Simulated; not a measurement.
# Optical spectrum of CoSI, level by level

How far do the settings move the optical read-outs of CoSI?

Main program and level: unnamed code; DFT, PBE, plane-wave PAW, default files, scalar-relativistic, independent-particle optical response without local fields.

## (1) The structure

The cell holds 3 atoms: 1 I, 1 Co and 1 S. Cell: a = 3.550 Å, b = 3.550 Å, c = 29.125 Å, α = 90.0°, β = 90.0°, γ = 120.0°. It derives from CoSI. One layer cut from layered CoSI. Vacuum lies along c. The height across the vacuum is the one that the program set for its solve, not the one typed.

## (2) Relaxation

The structure was built or cut out here, so it is relaxed before any spectrum is computed.

This step: DFT, PBE, plane-wave PAW, default files, scalar-relativistic, relaxation.

Contents of input.yaml:

```yaml
crystal:
  lattice:
    - [3.55031808, 0.0, 0.0]
    - [-1.77696866, 3.07362016, 0.0]
    - [0.0, 0.0, 18.66226539]
  atoms:
    - { symbol: I, position: [0.33589816, 0.66410184, 0.4286725] }
    - { symbol: Co, position: [0.0, 0.0, 0.51529034], spin: 2.0 }
    - { symbol: S, position: [0.66656581, 0.33343419, 0.5713275] }
  periodic: [true, true, false]
magnetization:
  spin_polarized: true
kpoints:
  mp_grid: { grid: [9, 9, 1] }
scf:
  occupations: { method: fermi_dirac, width: 0.05 }
hamiltonian:
  xc: pbe
  pseudopotentials: { kind: paw }
output:
  forces: true
  stress: true
relax:
  f_tol: 0.02
  max_steps: 50
  cell: {}
```

Launch:

```
$ dft run input.yaml --threads 4 --pin off --max-ram 8192MiB --backend cpu --events-out ev --progress --plain --runs-dir out
```

Numbers of over 12 decimals in the logs are rounded to 6 here.

The program printed:

```text
[...]
cell:  # Å, volume = 314.2249 Å³
    - [3.529738, 0.000799886, 0]
    - [-1.765976, 3.056204, 0]
    - [0, 0, 29.124531]
  atoms:
    - { symbol: I, position: [0.334160, 0.665840, 0.273880] }
    - { symbol: Co, position: [0.000850196, -0.000850196, 0.330213] }
    - { symbol: S, position: [0.667454, 0.332546, 0.366867] }
[key lines of the parts left out:]
SCF converged after 9 iterations
Magnetization: 0.0000 μB (20.0000 up, 20.0000 down)
Free energy (F): -13541.323912 eV
Fermi energy:    -4.936301 eV
P = ½ c Tr σ = -0.0363 N/m
```

It took 1.9 min on 4 threads of AMD EPYC 7R43, shared host; peak memory 0.85 GiB; 6.8 min of CPU time.

With the open boundary the program solves in a cell lengthened to 29.1 Å along the normal; volumes below are of that cell.

Relaxation path:

```
step  energy less that of the first step (eV)  largest force component (eV/Å)  volume (Å³)
   1                                   0.0000                          0.1738       317.82
   2                                  -0.0041                          0.1098       313.89
   3                                  -0.0046                          0.0308       314.48
   4                                  -0.0047                          0.0182       314.22
  5*                                  -0.0045                          0.0182       314.22
```

Relaxation steps marked * repeat the geometry before them on a plane-wave basis chosen anew for their cell, so energy and pressure can jump there.

Forces are held to the 2 operations that the run works with; a distortion that breaks them can't arise in this run.

```
cell as run  before   after  change
      a (Å)   3.550   3.530  -0.6 %
      b (Å)   3.550   3.530  -0.6 %
      γ (°)  120.03  120.01  -0.0 %
```

The atoms that moved most (Å, along periodic axes as changes of fractional coordinates times the final cell, across vacuum about the mean position):

```
atom      dx      dy      dz  length
  I1  -0.009   0.005  -0.023   0.026
  S3   0.005  -0.003   0.023   0.023
 Co2   0.005  -0.003   0.001   0.005
```

The relaxed structure:

```xyz
3
Lattice="3.5297 0.0008 0.0000 -1.7660 3.0562 0.0000 0.0000 0.0000 29.1245" Properties=species:S:1:pos:R:3
I     0.0036    2.0352    7.9766
Co    0.0045   -0.0026    9.6173
S     1.7687    1.0169   10.6848
```

The relaxation ends with a largest force component of 0.018 eV/Å. No moment survives the cycle: this start ends non-magnetic.

## (3) Spectrum

With the density converged, the vertical transitions are summed over the zone.

This step: DFT, PBE, plane-wave PAW, default files, scalar-relativistic, independent-particle optical response without local fields.

Contents of input.yaml:

```yaml
crystal:
  lattice:
    - [3.529738235, 0.0007998858, 0.0]
    - [-1.7659757619, 3.0562038963, 0.0]
    - [0.0, 0.0, 29.1245309384]
  atoms:
    - { symbol: I, position: [0.3341595959, 0.6658404041, 0.2738795032] }
    - { symbol: Co, position: [0.000850196, -0.000850196, 0.3302130537] }
    - { symbol: S, position: [0.6674541781, 0.3325458219, 0.3668673026] }
  periodic: [true, true, false]
kpoints:
  mp_grid: { grid: [11, 11, 1] }
scf:
  occupations: { method: fermi_dirac, width: 0.1 }
hamiltonian:
  xc: pbe
  pseudopotentials: { kind: paw }
output:
  optics:
    e_range: [0, 12]
    de: 0.05
    sigma: 0.05
    drude_damping: 0.03
    nscf_kmesh: { grid: [21, 21, 1] }
    bands: { spectra_wanted_up_to: 12 }
```

The program printed:

```text
[...]
Crystal: 3 atoms, lattice volume = 314.225 Å³
Basis set: ecut = 420 eV, 6079 PW (Γ)
Bands: 24, of which v1, the nominal top of the filled ones, is band 20 counted from 1 (19 counted from 0)
[...]
k-points: 36 of 121 (time reversal used)
[...]
SCF 1 converged in 12 iterations: F = -13541.340454 eV  dr2 = 5.45e-13
[...]
SCF converged after 12 iterations
Free energy (F): -13541.340454 eV
[...]
Fermi energy:    -4.925184 eV
[...]
(head of the table of spectra)
# eps_inf(xx yy zz) = 6.746935 6.744761 2.645183
# eps_inf_bands = all
# eps_inf_summed_bands(xx yy zz) = 6.724882 6.722709 2.622804
# eps_inf_completed(xx yy zz) = 6.746935 6.744761 2.645183
# k_sum = mesh_cells
# eps2_relative_error = 0.0011
# eps_inf_relative_error = 0.0039
# smearing_carriers = left_out (output.optics.smearing_carriers)
# f_sum_n_eff(xx yy zz) = 18.906651 18.905815 18.861134 of n_electrons = 40.000000
# f_sum_n_eff_momentum_only(xx yy zz) = 15.724809 15.724881 15.680097
# n_bands = 69
# n_bands_set_by = photon_energy
# valid_up_to_ev = 19.909399
# evaluated_top_ev = 116.750000
# all_electron_strengths = true
# band_completion = completed
# lanczos_steps = 7
# wanted_up_to_ev = 12.000000
# change_inside_cells = 0.0002 (estimated)
```

It took 4.8 min on 4 threads; peak memory 3.3 GiB.

This step gave:

| Quantity | Value |
| --- | --- |
| static polarisability along x | 13.32 Å |
| onset (0.5 % absorbance, or the direct gap if higher) | 0.7417 eV |
| strongest absorbance peak | 9.561 eV |
| peak absorbance | 17.28 % |
| least direct gap on the mesh | 0.7417 eV |
| bands summed | 69 |
| spectra valid up to | 19.91 eV |
| program's estimate of the k-sum error in Im epsilon | 0.11 % |
| electrons in the f-sum | 18.91 |

The absorbance of the free sheet, E ∥ x or y has structure finer than the step of the table below, so its rows give means over 0.25 eV, whole bins alone (the curve runs from 0 to 12 eV). Peaks (eV: height): 0.850: 15.7, 3.350: 16.4, 7.450: 12.6, 7.850: 16.3, 8.600: 13.0, 9.550: 17.3, 10.650: 14.8.

Absorbance of the free sheet, E ∥ x or y against photon energy; means over each step:

```
photon energy (eV)  absorbance of the free sheet, E ∥ x or y (%)
              0.50                                        1.5e-4
              0.75                                          5.44
              1.00                                          9.32
              1.25                                          11.1
              1.50                                          11.2
              1.75                                          10.7
              2.00                                          8.14
              2.25                                          4.28
              2.50                                          2.82
              2.75                                          8.18
              3.00                                          4.68
              3.25                                          9.32
              3.50                                          8.84
              3.75                                          3.78
              4.00                                          5.45
              4.25                                          6.88
              4.50                                          6.79
              4.75                                          7.97
              5.00                                          6.29
              5.25                                          5.95
              5.50                                          6.31
              5.75                                          8.23
              6.00                                          6.94
              6.25                                          7.31
              6.50                                          10.2
              6.75                                          8.85
              7.00                                          7.60
              7.25                                          8.48
              7.50                                          10.6
              7.75                                          12.1
              8.00                                          12.9
              8.25                                          10.9
              8.50                                          11.8
              8.75                                          11.3
              9.00                                          12.6
              9.25                                          12.7
              9.50                                          16.3
              9.75                                          15.9
             10.00                                          12.9
             10.25                                          11.7
             10.50                                          13.5
             10.75                                          14.0
             11.00                                          12.0
             11.25                                          10.4
             11.50                                          9.42
             11.75                                          8.86
```

## (4) Functional LDA

Another local or semilocal functional on the same cell shows how much of the result is the choice of functional.

This step: DFT, LDA, plane-wave PAW, default files, scalar-relativistic, independent-particle optical response without local fields.

Changes to input.yaml since step 3:

```diff
@@ -15,3 +15,3 @@
 hamiltonian:
-  xc: pbe
+  xc: lda
   pseudopotentials: { kind: paw }
```

The program printed:

```text
[...]
Crystal: 3 atoms, lattice volume = 314.225 Å³
Basis set: ecut = 420 eV, 6079 PW (Γ)
Bands: 24, of which v1, the nominal top of the filled ones, is band 20 counted from 1 (19 counted from 0)
[...]
k-points: 36 of 121 (time reversal used)
[...]
SCF 1 converged in 12 iterations: F = -13288.384696 eV  dr2 = 8.44e-12
[...]
SCF converged after 12 iterations
Free energy (F): -13288.384696 eV
[...]
Fermi energy:    -5.154649 eV
[...]
(head of the table of spectra)
# intraband_term = drude
# n_periodic_directions = 2
# eps1_interband_at_0(xx yy zz xy xz yz) = 9.322959 9.321900 2.684042 -0.000916 -0.000716 0.000413
# eps1_interband_at_0_completed(xx yy zz) = 9.345414 9.344354 2.706747
# k_sum = mesh_cells
# eps2_relative_error = 0.0007
# drude_weight_relative_error = 0.0066
# eps1_interband_at_0_relative_error = 0.0037
# f_sum_interband_n_eff(xx yy zz) = 18.664777 18.664781 18.799274
# f_sum_interband_n_eff_momentum_only(xx yy zz) = 15.665405 15.665338 15.707228
# fermi_ev = -5.154076
# fermi_mp_grid = 21 21 1
# fermi_mp_shift = 0 0 0
# occupation_method = fermi_dirac
# smearing_width_ev = 1e-1
# drude_damping_ev = 3e-2
# drude_plasma_energy_squared_ev2(xx yy zz xy xz yz) = 0.587835 0.587629 0.000000 -0.000178 0.000000 0.000000
# drude_plasma_energy_ev(xx yy zz) = 0.766704 0.766570 0.000000
# f_sum_intraband_n_eff(xx yy zz) = 0.133962 0.133915 0.000000
# f_sum_n_eff(xx yy zz) = 18.798739 18.798696 18.799274 of n_electrons = 40.000000
```

Elapsed: 5.7 min, on 4 threads; peak memory 3.4 GiB; 22 min of CPU time.

Numbers from this step:

```
strongest absorbance peak                           : 9.551 eV
peak absorbance                                     : 18.41 %
bands summed                                        : 68
spectra valid up to                                 : 18.99 eV
program's estimate of the k-sum error in Im epsilon : 0.07 %
electrons in the f-sum                              : 18.80
```

The gap is so small that the smearing puts carriers across it; at a true gap they would be absent, and excitons are missing too. The Fermi-Dirac width of 0.1 eV acts as an electron temperature of 1200 K in the carriers' term.

The runs together. The absorbance of the free sheet by photon energy; read off at these points:

```
photon energy (eV)  base run (%)  functional LDA (%)
             0.250             0                   -
             0.500             0               0.797
             0.750          2.01                12.1
             0.850          15.7                14.3
             1.000          7.22                7.04
             1.250          12.1                11.6
             1.500          10.9                11.0
             1.750          10.5                10.8
             2.000          7.81                6.59
             2.250          3.72                2.23
             2.500         0.612                3.74
             2.750          7.57                6.24
             3.000          4.71                4.47
             3.250          7.55                10.4
             3.350          16.4                12.8
             3.500          8.48                5.68
             3.750          3.79                3.22
             4.000          5.52                5.85
             4.250          6.84                6.67
             4.500          5.82                7.21
             4.750          8.95                7.83
             5.000          5.88                5.66
             5.250          6.23                5.99
             5.500          6.55                6.25
             5.750          8.20                8.43
             6.000          6.36                5.84
             6.250          5.54                10.2
             6.500          9.94                8.84
             6.750          9.09                8.69
             7.000          7.98                8.25
             7.250          8.29                8.36
             7.500          11.8                10.5
             7.750          11.5                13.9
             7.800          13.8                16.4
             7.850          16.3                15.4
             8.000          12.4                12.2
             8.250          11.2                11.3
             8.500          11.2                10.5
             8.750          10.8                10.6
             9.000          13.6                12.5
             9.250          11.8                12.2
             9.500          16.6                17.1
             9.550          17.3                18.4
             9.750          16.4                16.6
            10.000          12.7                11.7
            10.250          11.3                10.4
            10.500          13.0                12.7
            10.650          14.8                13.9
            10.750          14.2                13.6
            11.000          11.9                12.5
            11.250          10.2                10.0
            11.500          9.10                8.94
            11.750          8.85                8.75
            12.000          7.92                7.79
```

The strongest peak hardly moves (9.561 to 9.551 eV), at about the same cost.

## (5) One more variant

In this try the input is made faulty on purpose, to show what that does.

This step: DFT, PBE, plane-wave PAW, default files, scalar-relativistic, independent-particle optical response without local fields.

Changes to input.yaml since step 4:

```diff
@@ -14,4 +14,5 @@
   occupations: { method: fermi_dirac, width: 0.1 }
+  max_iter: 60
 hamiltonian:
-  xc: lda
+  xc: pbe
   pseudopotentials: { kind: paw }
@@ -25 +26,2 @@
     bands: { spectra_wanted_up_to: 12 }
+    scissors: -12.0
```

The program printed:

```text
Engine: dft, x86_64-unknown-linux-gnu
Pseudopotentials: kind: paw
Pseudopotential: I, paw, valence charge 17, recommended cutoff 420 eV (normal), I.paw
Pseudopotential: Co, paw, valence charge 17, recommended cutoff 420 eV (normal), Co.paw
Pseudopotential: S, paw, valence charge 6, recommended cutoff 420 eV (normal), S.paw
Functional definition: PBE
  parameter kappa = 0.804
  parameter beta = 0.066725
  exchange = pbe_x(kappa = kappa, mu = beta*pi^2/3)
  correlation = pbe_c(beta = beta)
Crystal: 3 atoms, lattice volume = 314.225 Å³
Basis set: ecut = 420 eV, 6079 PW (Γ)
Bands: 24, of which v1, the nominal top of the filled ones, is band 20 counted from 1 (19 counted from 0)
Symmetry: 2 space group operations
Space group: Cm (ITA 8), of the structure as read, at distance tolerance 6.8e-5 Å
k-points: 36 of 121 (time reversal used)
Non-local potential: I, projectors of the file, l = 0: 2, l = 1: 2, l = 2: 2, l = 3: 2
Non-local potential: Co, projectors of the file, l = 0: 3, l = 1: 2, l = 2: 3, l = 3: 1
Non-local potential: S, projectors of the file, l = 0: 2, l = 1: 2, l = 2: 2
PAW form: soft (Blöchl's): semilocal exchange-correlation on the pseudo side does not see the compensation charge
PAW one-centre angular grid: I, 590 points (default); XC on 64 Gauss nodes
PAW one-centre angular grid: Co, 590 points (default); XC on 64 Gauss nodes
PAW one-centre angular grid: S, 110 points (default); XC on 64 Gauss nodes
Initial density: superposition of atomic densities (neutral atoms: chi_scale 0, normalization atom), corrected by the library's trained network
Initial wavefunctions: pseudopotential atomic-orbital guess
Functional: x = pbe(κ = 0.804, μ = 0.219515), c = pbe(β = 0.066725)
SCF iter   1: F=—  HF=-13541.338073 eV  |F-HF|=—  |Δ(HF+E_count)|=         —  Δρ=1.73e-3  dr2=8.43e-3  ethr=1.77e-3  ⟨swp⟩=14.6  Hψ=7224  notcnv=0
preconditioner: auto → LDOS  [metal: Δε(μ)=0.139 eV  Ē_g=7.563 eV  σ=0.100 eV  W_gap=0.33  n_scr=16 (ndim 8)  ℏωp=9.8 eV  f_vac=0.774  D(μ)=1.35/eV (n_scr^D=8)  β→1.0]
SCF iter   2: F=—  HF=-13541.343587 eV  |F-HF|=—  |Δ(HF+E_count)|=   5.51e-3  Δρ=1.71e-3  dr2=1.69e-2  ethr=2.11e-5  ⟨swp⟩=3.5  Hψ=2578  notcnv=0
SCF iter   3: F=—  HF=-13541.340804 eV  |F-HF|=—  |Δ(HF+E_count)|=   2.78e-3  Δρ=7.22e-4  dr2=1.75e-3  ethr=2.11e-5  ⟨swp⟩=2.5  Hψ=1714  notcnv=0
SCF iter   4: F=—  HF=-13541.340468 eV  |F-HF|=—  |Δ(HF+E_count)|=   3.37e-4  Δρ=1.51e-4  dr2=6.89e-5  ethr=4.37e-6  ⟨swp⟩=3.5  Hψ=1913  notcnv=0
SCF iter   5: F=—  HF=-13541.340499 eV  |F-HF|=—  |Δ(HF+E_count)|=   3.19e-5  Δρ=2.90e-5  dr2=3.07e-6  ethr=1.72e-7  ⟨swp⟩=3.0  Hψ=1807  notcnv=0
SCF iter   6: F=—  HF=-13541.340453 eV  |F-HF|=—  |Δ(HF+E_count)|=   4.60e-5  Δρ=1.21e-5  dr2=3.64e-7  ethr=7.66e-9  ⟨swp⟩=3.2  Hψ=1842  notcnv=0
SCF iter   7: F=—  HF=-13541.340454 eV  |F-HF|=—  |Δ(HF+E_count)|=   5.38e-7  Δρ=2.56e-6  dr2=1.93e-8  ethr=9.09e-10  ⟨swp⟩=3.5  Hψ=1872  notcnv=0
SCF iter   8: F=—  HF=-13541.340454 eV  |F-HF|=—  |Δ(HF+E_count)|=   2.80e-8  Δρ=1.51e-6  dr2=4.04e-9  ethr=4.82e-11  ⟨swp⟩=3.1  Hψ=1834  notcnv=0
SCF iter   9: F=—  HF=-13541.340454 eV  |F-HF|=—  |Δ(HF+E_count)|=   3.20e-9  Δρ=3.33e-7  dr2=2.89e-10  ethr=1.01e-11  ⟨swp⟩=3.2  Hψ=1658  notcnv=0
SCF iter  10: F=—  HF=-13541.340454 eV  |F-HF|=—  |Δ(HF+E_count)|=  3.91e-10  Δρ=1.47e-7  dr2=6.18e-11  ethr=1.00e-12  ⟨swp⟩=2.7  Hψ=1672  notcnv=0
SCF iter  11: F=—  HF=-13541.340454 eV  |F-HF|=—  |Δ(HF+E_count)|=  7.64e-11  Δρ=6.39e-8  dr2=1.32e-11  ethr=1.00e-12  ⟨swp⟩=1.6  Hψ=947  notcnv=0
SCF iter  12: F=-13541.340454 eV  HF=-13541.340454 eV  |F-HF|=8.37e-11  |Δ(HF+E_count)|=  8.73e-11  Δρ=1.70e-8  dr2=5.45e-13  ethr=1.00e-12  ⟨swp⟩=6.3  Hψ=2799  notcnv=0
SCF 1 converged in 12 iterations: F = -13541.340454 eV  dr2 = 5.45e-13
[...]
NSCF: frozen V_eff on 121 k-points
```

Wall time 5.2 min (4 threads); peak memory 3.2 GiB.

In the SCF lines HF is the Harris–Foulkes energy and dr2 the Hartree energy of the density residual, in eV; the loop may stop once dr2 is under the threshold and the program's other checks hold. Hψ counts applications of the Hamiltonian.

The run was cut off at the time limit after its SCF cycle had converged; no result of it is taken.

The fault put into the input: a negative scissors shift larger than the direct gap (output.optics.scissors = -12.0).

The base run's input doesn't have this fault.

(Part 1 of 2 ends here.)

[Logs are printed without paths, hosts, clocks, repeated set-up lines and the standing remarks that a program may print on its own settings, such as how far it seeks lower states.]

[Hosts, paths, dates, database ids (printed as entryN), source tags and the programs' standing remarks are cut or masked in the printed files.]
